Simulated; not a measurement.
# AlH3 (R-3c): a band-gap study from r2SCAN to G0W0 at the band limit, part 2 of 2

The study climbs from cheap functionals to G0W0 on AlH3 (R-3c) and then asks what each convergence step is worth.

Density functionals, hybrids, G0W0, plane waves, PAW. Known limits of the many-body steps: not at the basis limit.

So far. Step 9 (G0W0, 4×4×4 mesh, 605 empty bands, screening to 250 eV): Against the run with 4×4×4 mesh, 281 empty bands, screening to 150 eV, the gap moves by +0.06 eV. Step 10 (G0W0@HSE06, 4×4×4 mesh, 605 empty bands, screening to …): Against the run with 4×4×4 mesh, 605 empty bands, screening to 250 eV on r2SCAN, the gap moves by +0.21 eV, while the start moved by +0.45 eV.

In doubt: masses and optical values from hybrid runs of this build are listed as unsure (steps 10, 13), which bears on the screening that GW takes from such a start.

**11. G0W0@r2SCAN, 4×4×4 mesh, 605 empty bands, screening to 250 eV, plasmon pole**

A plasmon pole stands in for the full frequency dependence of the screening; this run shows what that costs in accuracy.

This step: G0W0 on r2SCAN, plane waves, PAW.

Input file input.yaml:

```yaml
crystal:
  lattice:
    - [2.22465, 1.2844022764, 3.9345666667]
    - [-2.22465, 1.2844022764, 3.9345666667]
    - [0.0, -2.5688045527, 3.9345666667]
  atoms:
    - { symbol: Al, position: [0.0, 0.0, 0.0] }
    - { symbol: Al, position: [0.5, 0.5, 0.5] }
    - { symbol: H, position: [0.878, 0.622, 0.25] }
    - { symbol: H, position: [0.25, 0.878, 0.622] }
    - { symbol: H, position: [0.622, 0.25, 0.878] }
    - { symbol: H, position: [0.122, 0.378, 0.75] }
    - { symbol: H, position: [0.75, 0.122, 0.378] }
    - { symbol: H, position: [0.378, 0.75, 0.122] }
kpoints:
  mp_grid: { grid: [4, 4, 4] }
hamiltonian:
  xc: r2scan
scf:
  occupations: { method: fixed }
gw:
  n_empty_bands: 605
  ecut_chi: 250.0
  qp_bands: [v2, c2]
  qp_kpoints: band_edges
  screening: { model: godby_needs }
```

Started as:

```console
$ dft run input.yaml --threads 3 --pin off --max-ram 64512MiB --backend cuda --events-out ev --progress --plain --runs-dir out --devices 1 --max-vram 24GiB  # rebuilt from the run's record
```

Elapsed: 26 s, on 1 × NVIDIA H100 80GB HBM3 (shared by 3 runs) with 3 threads of AMD EPYC 7R13 (Zen 3), shared host; peak memory 3.6 GiB.

This step gave:

```
bands summed                                 : 611
plasmon-pole fit frequency                   : 15.66 eV
RPA ε∞ on this mesh (eigenvalues)            : 3.648, 3.648, 3.800
plane waves in the screening matrix          : 587
G0W0 gap on the mesh                         : 4.822 eV
k of the valence top                         : 0, -0.5, -0.5
k of the conduction bottom                   : 0, 0, 0
starting gap on the mesh                     : 2.965 eV
least direct G0W0 gap on the computed points : 4.929 eV
```

Against the run with 4×4×4 mesh, 605 empty bands, screening to 250 eV, the gap moves by −0.03 eV.

**12. G0W0@r2SCAN, 4×4×4 mesh, 897 empty bands, screening to 325 eV, hard PAW files**

Other atomic data (hard PAW) test the pseudisation: the cutoff goes from 500 to 1000 eV and the valence electrons from 12 to 28, which opens shells that were frozen. Bands and screening cutoff change too, so the step is no clean test of the files.

Edit input.yaml of step 11 so:

```diff
@@ -18,2 +18,3 @@
   xc: r2scan
+  pseudopotentials: { kind: paw, source: dft }
 scf:
@@ -21,6 +22,6 @@
 gw:
-  n_empty_bands: 605
-  ecut_chi: 250.0
+  n_empty_bands: 897
+  ecut_chi: 325.0
   qp_bands: [v2, c2]
   qp_kpoints: band_edges
-  screening: { model: godby_needs }
+  screening: { model: contour_deformation }
```

Run time: 43 s. Hardware: 1 × NVIDIA H100 80GB HBM3 (shared by 3 runs) with 3 threads; peak memory 4.2 GiB.

This step gave:

| Item | Value |
| --- | --- |
| bands summed | 911 |
| RPA ε∞ on this mesh (eigenvalues) | 3.672, 3.672, 3.826 |
| plane waves in the screening matrix | 917 |
| G0W0 gap on the mesh | 4.741 eV |
| k of the valence top | 0, -0.5, -0.5 |
| k of the conduction bottom | 0, 0, 0 |
| starting gap on the mesh | 2.969 eV |
| least direct G0W0 gap on the computed points | 4.853 eV |

Against the run with 4×4×4 mesh, 605 empty bands, screening to 250 eV, the gap moves by −0.11 eV.

**13. G0W0@PBE0, 4×4×4 mesh, 605 empty bands, screening to 250 eV**

This step: G0W0 on PBE0, plane waves, PAW.

Edit input.yaml of step 12 so:

```diff
@@ -17,4 +17,3 @@
 hamiltonian:
-  xc: r2scan
-  pseudopotentials: { kind: paw, source: dft }
+  xc: pbe0
 scf:
@@ -22,4 +21,4 @@
 gw:
-  n_empty_bands: 897
-  ecut_chi: 325.0
+  n_empty_bands: 605
+  ecut_chi: 250.0
   qp_bands: [v2, c2]
```

Run time: 36 s. Hardware: 1 × NVIDIA H100 80GB HBM3 (shared by 3 runs) with 3 threads; peak memory 2.1 GiB; 52 s of CPU time.

This step gave:

* bands summed: 611
* RPA ε∞ on this mesh (eigenvalues): 3.246, 3.246, 3.357
* plane waves in the screening matrix: 587
* G0W0 gap on the mesh: 5.287 eV
* k of the valence top: 0, -0.5, -0.5
* k of the conduction bottom: 0, 0, 0
* starting gap on the mesh: 4.144 eV
* least direct G0W0 gap on the computed points: 5.413 eV

Against the run with 4×4×4 mesh, 605 empty bands, screening to 250 eV on HSE06, the gap moves by +0.22 eV, while the start moved by +0.73 eV.

**14. The ladder**

Times are wall times on 1 × NVIDIA H100 80GB HBM3 (shared by 3 runs) with 3 threads of AMD EPYC 7R13 (Zen 3), shared host, good to a factor of about two. G0W0 rows are gaps on the mesh, lowered by the amount that the mesh misses the start's edges, a rough step that assumes the same correction there.

| level | gap (eV) | least direct gap (eV) | time |
| --- | --- | --- | --- |
| r2SCAN | 2.94 | 3.05 | 8.7 s |
| LDA | 1.95 | 2.01 | 5 s |
| HSE06 | 3.39 | 3.51 | 11 s |
| PBE0 | 4.12 | 4.23 | 11 s |
| G0W0@r2SCAN (99 empty bands) | 4.62 | - | 6.1 s |
| G0W0@r2SCAN (281 empty bands) | 4.77 | - | 8.4 s |
| G0W0@r2SCAN (605 empty bands) | 4.83 | - | 17 s |
| G0W0@HSE06 (605 empty bands) | 5.04 | - | 50 s |
| G0W0@r2SCAN (605 empty bands, plasmon pole) | 4.80 | - | 26 s |
| G0W0@r2SCAN (897 empty bands, hard PAW) | 4.72 | - | 43 s |
| G0W0@PBE0 (605 empty bands) | 5.26 | - | 36 s |

**15. Adding up the best estimate**

| term | eV | running total (eV) |
| --- | --- | --- |
| G0W0 on the mesh, top rung | 4.848 | 4.848 |
| to the limit, by a line in one over the bands through the two top rungs | +0.050 | 4.897 |
| band edges off the mesh | −0.021 | 4.876 |

Changes that are not added in, each against a run with equal bands and cutoff:

| change | eV |
| --- | --- |
| start HSE06 | +0.21 |
| plasmon pole in place of full frequency | −0.03 |
| start PBE0 | +0.44 |

**16. What came out**

```json
{
  "r2SCAN gap": "2.94 eV, indirect",
  "HSE06": "3.39 eV",
  "PBE0": "4.12 eV",
  "G0W0, top rung on the mesh": "4.85 eV",
  "best estimate, G0W0@r2SCAN": "4.88 eV",
  "GW settings of the top rung": "4×4×4 mesh, 605 empty bands, screening to 250 eV",
  "known limits": "one-shot GW, static lattice; one k mesh, untested"
}
```

In words: The best estimate for G0W0@r2SCAN is 4.88 eV, indirect by r2SCAN, against 2.94 eV at the start. The limit rests on the two highest rungs; the steps between rungs are +0.154 and +0.056 eV, and the pair below can't check it. On hard PAW files with 911 bands the gap on the mesh is 4.74 eV, against a limit of 4.90 eV on default PAW files; that run is itself short of its own limit, so the pair doesn't isolate the files. Of the changes left open the largest, +0.44 eV, comes from starting at PBE0. Among the functionals PBE0 comes nearest: −0.75 eV from the estimate. The RPA ε∞ on the GW mesh averages 3.7 against 4.1 from perturbation theory, which takes a denser mesh of its own and holds the xc response as well. All runs took 4.1 min, 76 % of it in G0W0.

[Paths, hosts, dates, memory and timing lines, banners, echoed tables and standing remarks are left out of the program output.]

[Logs are printed without paths, hosts, clocks, repeated set-up lines and the standing remarks that a program may print on its own settings, such as how far it seeks lower states.]

[Runs of the session that timed out or met a known fault of the program may be left out.]

[Cells called generated may have been cut or substituted from an entry of the Crystallography Open Database or the Materials Project.]

[Hosts, paths, dates, database ids (printed as entryN), source tags and the programs' standing remarks are cut or masked in the printed files.]
